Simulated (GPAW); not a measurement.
# Cu2Se (Berzelianite, F-43m): the Se K absorption edge, part 2 of 3

Aim: the dependence of the Se K near-edge features of Cu2Se (Berzelianite, F-43m) on volume.

GPAW 26.7.0; X-ray absorption from dipole matrix elements to empty bands, plane-wave PAW PBE.

So far. Step 2 (The field without a hole): The mesh shows no gap, so the system is treated as a metal and the core electron is put at the Fermi level (neutral cell).

The database entry behind the starting cell is an old determination (1945), so it need not match the best structure at ambient conditions.

### Step 4. Spectrum with XCH, Se atom 1

The holes are 5.8 Å apart. In GPAW the data set carries the hole's charge, so charge=0 means a charged cell and charge=-1 a neutral one. The excited electron is kept in the cell, where it fills the lowest empty states and screens the hole. After the field has converged, empty bands are computed with the density fixed and the dipole matrix elements are summed.

The absorber has 4 Cu at 2.53 Å and 6 Cu at 2.92 Å (10-fold, site symmetry -43m).

The input, xas.py:

```python
import numpy as np
from ase import Atoms
from ase.parallel import parprint, paropen
from gpaw import GPAW, PW, FermiDirac, Mixer, MixerDif, setup_paths
from gpaw.test import gen
setup_paths.insert(0, '.')
gen('Se', name='fch1s', xcname='PBE', corehole=(1, 0, 1), write_xml=True)
from gpaw.mpi import world
world.barrier()

atoms = Atoms('Se4Cu8',
    cell=[[0, 0, 5.84],
     [5.84, 0, 0],
     [0, 5.84, 0]],
    scaled_positions=[[0, 0, 0],
     [0, 0.5, 0.5],
     [0.5, 0.5, 0],
     [0.5, 0, 0.5],
     [0.5, 0.5, 0.5],
     [0.5, 0, 0],
     [0, 0, 0.5],
     [0, 0.5, 0],
     [0.75, 0.75, 0.75],
     [0.75, 0.25, 0.25],
     [0.25, 0.25, 0.75],
     [0.25, 0.75, 0.25]],
    pbc=True)
atoms.calc = calc = GPAW(legacy_gpaw=True, mode=PW(430), xc='PBE', setups={0: 'fch1s'},
    kpts={'size': (4, 4, 4), 'gamma': True}, occupations=FermiDirac(0.1),
    charge=-1, mixer=Mixer(0.1, 5, 50), maxiter=150,
    convergence={'density': 0.0001}, txt='scf.txt')
energy = atoms.get_potential_energy() + calc.get_reference_energy()
ef = calc.get_fermi_level()
out = dict(energy=energy, fermi=ef, forces=atoms.get_forces().tolist())
parprint(f'all-electron energy {energy:.4f} eV, Fermi level {ef:.4f} eV')
ev = np.array([[calc.get_eigenvalues(k, s) for k in range(len(calc.get_ibz_k_points()))] for s in range(calc.get_number_of_spins())])
out['homo'], out['lumo'], out['counts'] = ev[ev < ef].max(), ev[ev > ef].min(), sorted(set((ev < ef).sum((0, 2)).tolist()))
out['filled'] = (ev[:, 0] < ef).sum(1).tolist()

from ase.units import Ha
from gpaw.xas import dipole_matrix_elements
nb = int(calc.get_number_of_electrons() / 2) + 121
top, nb = nb, nb + 8 + nb // 12
nscf = calc.fixed_density(kpts={'size': (5, 5, 5), 'gamma': True}, nbands=nb,
    convergence={'bands': top, 'eigenstates': 1e-5}, maxiter=60, txt='nscf.txt')
cell = atoms.cell.array
ops = [cell.T @ U.T @ np.linalg.inv(cell.T) for U in nscf.wfs.kd.symmetry.op_scc]
E = np.arange(-6, 34, 0.1)
fwhm = np.interp(E, [4, 25], [2.33, 3.5])
Y, X, zero, highest = 0, 0, 1e9, 1e9
for spin in range(nscf.get_number_of_spins()):
    wfs = nscf.wfs
    A = dipole_matrix_elements(wfs.setups[0])
    eps = np.zeros((wfs.kd.nibzkpts, nb))
    d = np.zeros((3, A.shape[1], wfs.kd.nibzkpts, nb), complex)
    for kpt in wfs.kpt_u:
        if kpt.s == spin and 0 in kpt.P_ani:
            eps[kpt.k] = kpt.eps_n * Ha
            d[:, :, kpt.k] = (kpt.weight * wfs.nspins / 2) ** 0.5 * np.inner(A, kpt.P_ani[0])
    world.sum(eps)
    world.sum(d)
    T = np.einsum('amkn,bmkn->abkn', d, d.conj()).real
    T = sum(np.einsum('ai,ijkn,bj->abkn', R, T, R) for R in ops) / len(ops)
    empty = eps > ef
    zero, highest = min(zero, eps[empty].min()), min(highest, eps[:, top - 1].min())
    lines = [(eps, T, empty)] if spin == 0 else lines + [(eps, T, empty)]
for eps, T, empty in lines:
    f = np.einsum('aakn->akn', T).reshape(3, -1)
    x = eps.ravel() - zero
    w = np.interp(x, E, fwhm) / 2.35482
    g = np.exp(-0.5 * ((E[:, None] - x) / w) ** 2) / (w * (2 * np.pi) ** 0.5)
    Y = Y + (f * empty.ravel()) @ g.T
    X = X + (f * ~empty.ravel()) @ g.T
out.update(E=E.round(2).tolist(), xas=Y.tolist(), xes=X.tolist(), zero=zero, valid=highest - zero, nk=len(eps), nb=nb)
for i in range(0, len(E), 10):
    parprint(f'{E[i]:7.2f}', *(f'{v:10.3e}' for v in Y[:, i]))
import json
with paropen('out.json', 'w') as f:
    json.dump(out, f)
```

Launch:

```bash
$ OMP_NUM_THREADS=1 mpirun -n 2 gpaw python xas.py
```

Numbers of over 12 decimals in the logs are rounded to 6 here.

Output:

```text
Input parameters:
  charge: -1
  convergence: {density: 0.0001}
  kpts: {gamma: True,
         size: (4, 4, 4)}
  maxiter: 150
  mixer: {backend: pulay,
          beta: 0.1,
          method: separate,
          nmaxold: 5,
          weight: 50}
  mode: {ecut: 430.0,
         name: pw}
  occupations: {fixmagmom: False,
                name: fermi-dirac,
                width: 0.1}
  setups: {0: fch1s}
  xc: PBE

Initialize ...

[... PAW data sets ...]

Reference energy: -611882.436341  # eV

Spin-paired calculation

[... convergence settings ...]
Symmetries present (total): 24
  [... symmetry matrices ...]

64 k-points: 4 x 4 x 4 Monkhorst-Pack grid + [1/8,1/8,1/8]
10 k-points in the irreducible part of the Brillouin zone
       k-points in crystal coordinates                weights
   0:     0.00000000    0.00000000    0.00000000          1/64
   1:     0.25000000    0.00000000    0.00000000          6/64
   2:     0.25000000    0.25000000    0.00000000         12/64
   3:     0.25000000    0.25000000    0.25000000          8/64
   4:     0.50000000    0.00000000    0.00000000          3/64
   5:     0.50000000    0.25000000    0.00000000         12/64
   6:     0.50000000    0.25000000    0.25000000         12/64
   7:     0.50000000    0.50000000    0.00000000          3/64
   8:     0.50000000    0.50000000    0.25000000          6/64
   9:     0.50000000    0.50000000    0.50000000          1/64

Wave functions: Plane wave expansion
  Cutoff energy: 430.000 eV
  Number of coefficients (min, max): 3959, 4076
  Pulay-stress correction: 0.000000 eV/Ang^3 (de/decut=0.000000)
  Using FFTW library
  Wavefunction extrapolation:
    Improved wavefunction reuse through dual PAW basis

Occupation numbers: Fermi-Dirac:
  width: 0.1000  # eV

Eigensolver
   Davidson(niter=2)

Densities:
  Coarse grid: 28*28*28 grid
  Fine grid: 56*56*56 grid
  Total Charge: 0.000000

Density mixing:
  Method: separate
  Backend: pulay
  Linear mixing parameter: 0.1
  old densities: 5
  Width of damping distribution: 1.1
  Damping of long wavelength oscillations: 50

[... Hamiltonian set-up ...]
Number of atoms: 12
Number of atomic orbitals: 88
Number of bands in calculation: 72
Number of valence electrons: 113
Bands to converge: occupied

... initialized

Initializing position-dependent things.

Density initialized from atomic densities
Creating initial wave functions:
  72 bands from LCAO basis set

                     Cu
            Cu
         Se     Cu
             Cu
       Cu      Se
                   Cu
         Cu     Se
       Se      Cu

Atomic positions and initial magnetic moments

Positions:
   0 Se     0.000000    0.000000    0.000000    ( 0.0000,  0.0000,  0.0000)
   1 Se     2.920000    2.920000    0.000000    ( 0.0000,  0.0000,  0.0000)
   2 Se     2.920000    0.000000    2.920000    ( 0.0000,  0.0000,  0.0000)
   3 Se     0.000000    2.920000    2.920000    ( 0.0000,  0.0000,  0.0000)
   4 Cu     2.920000    2.920000    2.920000    ( 0.0000,  0.0000,  0.0000)
   5 Cu     0.000000    0.000000    2.920000    ( 0.0000,  0.0000,  0.0000)
   6 Cu     0.000000    2.920000    0.000000    ( 0.0000,  0.0000,  0.0000)
   7 Cu     2.920000    0.000000    0.000000    ( 0.0000,  0.0000,  0.0000)
   8 Cu     4.380000    4.380000    4.380000    ( 0.0000,  0.0000,  0.0000)
   9 Cu     1.460000    1.460000    4.380000    ( 0.0000,  0.0000,  0.0000)
  10 Cu     1.460000    4.380000    1.460000    ( 0.0000,  0.0000,  0.0000)
  11 Cu     4.380000    1.460000    1.460000    ( 0.0000,  0.0000,  0.0000)

Unit cell:
           periodic     x           y           z      points  spacing
  1. axis:    yes    0.000000    0.000000    5.840000    28     0.2086
  2. axis:    yes    5.840000    0.000000    0.000000    28     0.2086
  3. axis:    yes    0.000000    5.840000    0.000000    28     0.2086

  Lengths:   5.840000   5.840000   5.840000
  Angles:   90.000000  90.000000  90.000000

Effective grid spacing dv^(1/3) = 0.2086

iter:   1   -60.086145
iter:   2   -54.142099   -1.09  -1.19
iter:   3   -52.145126   -1.30  -1.41
iter:   4   -51.938706   -2.23  -1.60
iter:   5   -51.873605   -2.85  -1.73
iter:   6   -51.835425   -3.11  -1.89
iter:   7   -51.826522c  -3.32  -2.68
iter:   8   -51.826956c  -4.03  -2.97
iter:   9   -51.826673c  -4.17  -3.16
iter:  10   -51.825872c  -4.91  -3.55
iter:  11   -51.825768c  -4.84  -3.72
iter:  12   -51.825764c  -6.64  -3.85
iter:  13   -51.825821c  -5.28  -3.89
iter:  14   -51.825807c  -7.06  -4.30c
iter:  15   -51.825774c  -6.10  -4.39c
iter:  16   -51.825772c  -6.68  -4.52c
iter:  17   -51.825773c  -7.03  -4.73c
iter:  18   -51.825770c  -7.42c -5.03c

Converged after 18 iterations.

Dipole moment: (-0.000000, -0.000000, -0.000000) |e|*Ang

Energy contributions relative to reference atoms: (reference = -611882.436341)

Kinetic:        -15.040874
Potential:       +0.280524
External:        +0.000000
XC:             -37.934002
Entropy (-ST):   -0.061269
Local:           +0.899216
SIC:             +0.000000
--------------------------
Free energy:    -51.856404
Extrapolated:   -51.825770

Showing only first 2 kpts
 Kpt  Band  Eigenvalues  Occupancy
  0    54      6.36741    1.99989
  0    55      6.36741    1.99989
  0    56      6.36741    1.99989
  0    57      6.67365    1.99764

  1    54      6.25612    1.99996
  1    55      6.25612    1.99996
  1    56      6.89582    1.97847
[...]
Fermi level: 7.34791

No gap
No difference between direct/indirect transitions

Forces in eV/Ang:
  0 Se    0.00000    0.00000    0.00000
  1 Se    0.00000    0.00000   -0.00000
  2 Se    0.00000   -0.00000    0.00000
  3 Se   -0.00000    0.00000    0.00000
  4 Cu    0.00000    0.00000    0.00000
  5 Cu    0.00000    0.00000   -0.00000
  6 Cu    0.00000    0.00000    0.00000
  7 Cu   -0.00000    0.00000   -0.00000
  8 Cu   -0.31946   -0.31946   -0.31946
  9 Cu    0.31946    0.31946   -0.31946
 10 Cu    0.31946   -0.31946    0.31946
 11 Cu   -0.31946    0.31946    0.31946
Scalar-relativistic atomic PBE calculation for Se (Selenium, Z=34)
Core hole in 1s state (1s occupation: 1.0)
600 radial gridpoints.
|------------------------------------------------|
|------------------------------------------------|
[... the atom generator's iteration count ...]

Energy contributions:
-------------------------
Kinetic:    +1995.332652
XC:           -77.338929
Potential:  -3880.415820
-------------------------
Total:      -1962.422097

state      eigenvalue         ekin         rmax
-----------------------------------------------
1s^1.0 :  -474.645999   596.265971        0.029
2s^2.0 :   -62.888667   119.745014        0.161
2p^6.0 :   -56.461753   117.818727        0.128
3s^2.0 :    -8.979962    28.652734        0.489
3p^6.0 :    -6.776424    26.375695        0.482
3d^10.0:    -2.889029    21.572423        0.430
4s^2.0 :    -1.099374     4.413458        1.422
4p^4.0 :    -0.643622     3.138376        1.627
-----------------------------------------------
(units: Bohr and Hartree)

Generating PAW setup
Kinetic energy of the core from tauc = 1996.400626
Cutoffs:
rc(s)=1.600
rc(p)=1.900
rc(d)=1.600
rc(vbar)=1.440
rc(comp)=1.600
rc(nct)=1.900

Kinetic energy of the core states: 1973.952231
Charge: 1.0
Core electrons: 27.0
Valence electrons: 6.0
Pseudo-core charge: 0.683671
Shape function alpha=3.906
Pseudo-electron charge 7.110734
state    eigenvalue         norm
--------------------------------
4s(2) :    -1.099374     1.141074
*s    :    -0.099374
4p(4) :    -0.643622     1.036229
*p    :     0.356378
*d    :     0.000000
--------------------------------

Diagonalizing with gridspacing h=0.050

state   all-electron     PAW
-------------------------------
4s:      -1.099374    -1.100023
4p:      -0.643622    -0.644201
*d:                   -0.133486
*f:                   -0.018142
-------------------------------
all-electron energy -611934.2621 eV, Fermi level 7.3479 eV
[...]
31.00  8.634e-08  8.634e-08  8.634e-08
  32.00  8.053e-08  8.053e-08  8.053e-08
  33.00  7.821e-08  7.821e-08  7.821e-08
```

The job ended after 2.5 min (2 MPI ranks of Arm Neoverse V1, shared host; peak memory 0.39 GiB).

The Se K spectrum, Se atom 1, excited-electron core hole (neutral cell) (energy from the lowest empty level; intensity scaled to a mean of 1 over the first 20 eV):

```tsv
E (eV)	intensity
-2.0	0.03
-1.5	0.09
-1.0	0.20
-0.5	0.39
0.0	0.62
0.5	0.84
1.0	1.02
1.5	1.20
2.0	1.40
2.5	1.63
3.0	1.84
3.5	1.99
4.0	2.04
4.5	1.97
5.0	1.81
5.5	1.61
6.0	1.38
6.5	1.12
7.0	0.86
7.5	0.65
8.0	0.49
8.5	0.41
9.0	0.38
9.5	0.40
10.0	0.46
10.5	0.54
11.0	0.63
11.5	0.73
12.0	0.82
12.5	0.88
13.0	0.93
13.5	0.96
14.0	0.98
14.5	0.99
15.0	0.97
15.5	0.93
16.0	0.87
16.5	0.81
17.0	0.77
17.5	0.75
18.0	0.74
18.5	0.76
19.0	0.78
19.5	0.82
20.0	0.87
20.5	0.91
21.0	0.95
21.5	0.98
22.0	0.99
22.5	1.00
23.0	1.00
23.5	1.00
24.0	1.00
24.5	0.99
25.0	0.97
25.5	0.95
26.0	0.93
26.5	0.91
27.0	0.91
27.5	0.93
28.0	0.96
28.5	1.00
29.0	1.03
29.5	1.05
30.0	1.04
30.5	1.01
31.0	0.97
31.5	0.94
32.0	0.91
```

Main maxima below 30 eV (height): 4.0 eV (2.04), 14.4 eV (0.99), 23.4 eV (1.00) and 29.6 eV (1.05). A K edge sees empty p states on the absorber.

The energy difference (zero at 12694 eV) isn't read as a photon energy: for so heavy an absorber the terms left out (the hole's spin, the functional's error) amount to tens of eV or more.

### Step 5. Reference energy of the supercell

The cell and mesh change for the next run, so it gets a reference energy of its own.

The cell differs from the one that the last finished run ended in (a 5.840 → 5.659 Å, b 5.840 → 5.659 Å, c 5.840 → 5.659 Å).

The input, scf.py:

```python
import numpy as np
from ase import Atoms
from ase.parallel import parprint, paropen
from gpaw import GPAW, PW, FermiDirac, Mixer, MixerDif, setup_paths
from gpaw.test import gen
setup_paths.insert(0, '.')
gen('Se', name='nch1s', xcname='PBE', corehole=(1, 0, 0), write_xml=True)
from gpaw.mpi import world
world.barrier()

atoms = Atoms('Se4Cu8',
    cell=[[0, 0, 5.65926431],
     [5.65926431, 0, 0],
     [0, 5.65926431, 0]],
    scaled_positions=[[0, 0, 0],
     [0, 0.5, 0.5],
     [0.5, 0.5, 0],
     [0.5, 0, 0.5],
     [0.5, 0.5, 0.5],
     [0.5, 0, 0],
     [0, 0, 0.5],
     [0, 0.5, 0],
     [0.75, 0.75, 0.75],
     [0.75, 0.25, 0.25],
     [0.25, 0.25, 0.75],
     [0.25, 0.75, 0.25]],
    pbc=True)
atoms.calc = calc = GPAW(legacy_gpaw=True, mode=PW(430), xc='PBE', setups={0: 'nch1s'},
    kpts={'size': (5, 5, 5), 'gamma': True}, occupations=FermiDirac(0.1),
    charge=0, mixer=Mixer(0.1, 5, 50), maxiter=150,
    convergence={'density': 0.0001}, txt='scf.txt')
energy = atoms.get_potential_energy() + calc.get_reference_energy()
ef = calc.get_fermi_level()
out = dict(energy=energy, fermi=ef, forces=atoms.get_forces().tolist())
parprint(f'all-electron energy {energy:.4f} eV, Fermi level {ef:.4f} eV')
ev = np.array([[calc.get_eigenvalues(k, s) for k in range(len(calc.get_ibz_k_points()))] for s in range(calc.get_number_of_spins())])
out['homo'], out['lumo'], out['counts'] = ev[ev < ef].max(), ev[ev > ef].min(), sorted(set((ev < ef).sum((0, 2)).tolist()))
out['filled'] = (ev[:, 0] < ef).sum(1).tolist()
import json
with paropen('out.json', 'w') as f:
    json.dump(out, f)
```

Launch:

```bash
$ OMP_NUM_THREADS=1 mpirun -n 2 gpaw python scf.py
```

Output:

```text
Input parameters:
  convergence: {density: 0.0001}
  kpts: {gamma: True,
         size: (5, 5, 5)}
  maxiter: 150
  mixer: {backend: pulay,
          beta: 0.1,
          method: separate,
          nmaxold: 5,
          weight: 50}
  mode: {ecut: 430.0,
         name: pw}
  occupations: {fixmagmom: False,
                name: fermi-dirac,
                width: 0.1}
  setups: {0: nch1s}
  xc: PBE

Initialize ...

[...]
4s(2) :    -0.634914     1.091049
*s    :     0.365086
4p(4) :    -0.239319     1.027021
*p    :     0.760681
*d    :     0.000000
--------------------------------

Diagonalizing with gridspacing h=0.050

state   all-electron     PAW
-------------------------------
4s:      -0.634914    -0.635422
4p:      -0.239319    -0.239692
*d:                    0.039336
*f:                    0.072876
-------------------------------
all-electron energy -624627.6846 eV, Fermi level 8.1207 eV
[key lines of the parts left out:]
Converged after 14 iterations.
Dipole moment: (0.000000, 0.000000, 0.000000) |e|*Ang
Free energy:    -41.966329
Fermi level: 8.12072
```

It took 42 s on 2 MPI ranks; peak memory 0.26 GiB; 83 s of CPU time.

Reference energy: -624627.685 eV with the cores included.

### Step 6. Spectrum with XCH, Se atom 1

Shorter bonds are expected to push antibonding states and scattering resonances up, and longer ones down; the cell is scaled to test that.

Changed against the first core-hole run: volume scale from 1 to 0.91; the field's mesh follows (4×4×4 to 5×5×5).

Edit xas.py of step 4 so:

```diff
@@ -11,5 +11,5 @@
 atoms = Atoms('Se4Cu8',
-    cell=[[0, 0, 5.84],
-     [5.84, 0, 0],
-     [0, 5.84, 0]],
+    cell=[[0, 0, 5.65926431],
+     [5.65926431, 0, 0],
+     [0, 5.65926431, 0]],
     scaled_positions=[[0, 0, 0],
@@ -28,3 +28,3 @@
 atoms.calc = calc = GPAW(legacy_gpaw=True, mode=PW(430), xc='PBE', setups={0: 'fch1s'},
-    kpts={'size': (4, 4, 4), 'gamma': True}, occupations=FermiDirac(0.1),
+    kpts={'size': (5, 5, 5), 'gamma': True}, occupations=FermiDirac(0.1),
     charge=-1, mixer=Mixer(0.1, 5, 50), maxiter=150,
@@ -41,3 +41,3 @@
 from gpaw.xas import dipole_matrix_elements
-nb = int(calc.get_number_of_electrons() / 2) + 121
+nb = int(calc.get_number_of_electrons() / 2) + 111
 top, nb = nb, nb + 8 + nb // 12
```

Launch:

```bash
$ OMP_NUM_THREADS=1 mpirun -n 2 gpaw python xas.py
```

Output:

```text
Input parameters:
  charge: -1
  convergence: {density: 0.0001}
  kpts: {gamma: True,
         size: (5, 5, 5)}
  maxiter: 150
  mixer: {backend: pulay,
          beta: 0.1,
          method: separate,
          nmaxold: 5,
          weight: 50}
  mode: {ecut: 430.0,
         name: pw}
  occupations: {fixmagmom: False,
                name: fermi-dirac,
                width: 0.1}
  setups: {0: fch1s}
  xc: PBE

[...]
*p    :     0.356378
*d    :     0.000000
--------------------------------

Diagonalizing with gridspacing h=0.050

state   all-electron     PAW
-------------------------------
4s:      -1.099374    -1.100023
4p:      -0.643622    -0.644201
*d:                   -0.133486
*f:                   -0.018142
-------------------------------
all-electron energy -611933.5116 eV, Fermi level 8.7344 eV
[...]
32.00  9.210e-08  9.210e-08  9.210e-08
  33.00  8.480e-08  8.480e-08  8.480e-08
[key lines of the parts left out:]
Converged after 15 iterations.
Dipole moment: (0.000000, 0.000000, 0.000000) |e|*Ang
Free energy:    -51.112904
Fermi level: 8.73439
```

Wall time 2.3 min (2 MPI ranks); peak memory 0.38 GiB.

```tsv
E (eV)	first run	this run
-2.0	0.03	0.02
-1.0	0.20	0.17
0.0	0.62	0.56
1.0	1.02	0.96
2.0	1.40	1.35
3.0	1.84	1.82
4.0	2.04	2.06
5.0	1.81	1.88
6.0	1.38	1.50
7.0	0.86	1.01
8.0	0.49	0.59
9.0	0.38	0.40
10.0	0.46	0.41
11.0	0.63	0.55
12.0	0.82	0.74
13.0	0.93	0.87
14.0	0.98	0.93
15.0	0.97	0.97
16.0	0.87	0.93
17.0	0.77	0.81
18.0	0.74	0.73
19.0	0.78	0.72
20.0	0.87	0.76
21.0	0.95	0.84
22.0	0.99	0.93
23.0	1.00	0.98
24.0	1.00	1.00
25.0	0.97	1.01
26.0	0.93	0.98
27.0	0.91	0.93
28.0	0.96	0.88
29.0	1.03	0.90
30.0	1.04	0.98
```

The scaled spectrum changes by 7 % r.m.s. The highest intensity below 24 eV stays at 4.0 eV.

The photon energy of the zero moves by +0.35 eV.

### Step 7. Reference energy of the supercell

The cell and mesh change for the next run, so it gets a reference energy of its own.

The cell differs from the one that the last finished run ended in (a 5.659 → 5.781 Å, b 5.659 → 5.781 Å, c 5.659 → 5.781 Å).

Edit scf.py of step 5 so:

```diff
@@ -11,5 +11,5 @@
 atoms = Atoms('Se4Cu8',
-    cell=[[0, 0, 5.65926431],
-     [5.65926431, 0, 0],
-     [0, 5.65926431, 0]],
+    cell=[[0, 0, 5.78100607],
+     [5.78100607, 0, 0],
+     [0, 5.78100607, 0]],
     scaled_positions=[[0, 0, 0],
@@ -28,3 +28,3 @@
 atoms.calc = calc = GPAW(legacy_gpaw=True, mode=PW(430), xc='PBE', setups={0: 'nch1s'},
-    kpts={'size': (5, 5, 5), 'gamma': True}, occupations=FermiDirac(0.1),
+    kpts={'size': (4, 4, 4), 'gamma': True}, occupations=FermiDirac(0.1),
     charge=0, mixer=Mixer(0.1, 5, 50), maxiter=150,
```

Launch:

```bash
$ OMP_NUM_THREADS=1 mpirun -n 2 gpaw python scf.py
```

Output:

```text
Input parameters:
  convergence: {density: 0.0001}
  kpts: {gamma: True,
         size: (4, 4, 4)}
  maxiter: 150
  mixer: {backend: pulay,
          beta: 0.1,
          method: separate,
          nmaxold: 5,
          weight: 50}
  mode: {ecut: 430.0,
         name: pw}
  occupations: {fixmagmom: False,
                name: fermi-dirac,
                width: 0.1}
  setups: {0: nch1s}
  xc: PBE

Initialize ...

[...]
4s(2) :    -0.634914     1.091049
*s    :     0.365086
4p(4) :    -0.239319     1.027021
*p    :     0.760681
*d    :     0.000000
--------------------------------

Diagonalizing with gridspacing h=0.050

state   all-electron     PAW
-------------------------------
4s:      -0.634914    -0.635422
4p:      -0.239319    -0.239692
*d:                    0.039336
*f:                    0.072876
-------------------------------
all-electron energy -624628.0662 eV, Fermi level 7.2233 eV
[key lines of the parts left out:]
Converged after 12 iterations.
Dipole moment: (-0.000000, -0.000000, -0.000000) |e|*Ang
Free energy:    -42.354549
Fermi level: 7.22335
```

It took 37 s on 2 MPI ranks; peak memory 0.27 GiB.

Reference energy: -624628.066 eV with the cores included.

(Part 2 of 3 ends here.)

[Banner, clock and machine lines of the logs are left out without a mark of their own.]

[Logs are printed without paths, hosts, clocks, repeated set-up lines and the standing remarks that a program may print on its own settings, such as how far it seeks lower states.]

[Hosts, paths, dates, database ids (printed as entryN), source tags and the programs' standing remarks are cut or masked in the printed files.]

[Lists of maxima count a maximum above −3 eV only where it reaches 4 % of the highest in the window and stands out from its surroundings by 2 % of it (1.5 % where it reaches 55 %); shoulders and weaker maxima are passed over, and of the rest the first, up to two pre-edge ones and the few strongest are named.]
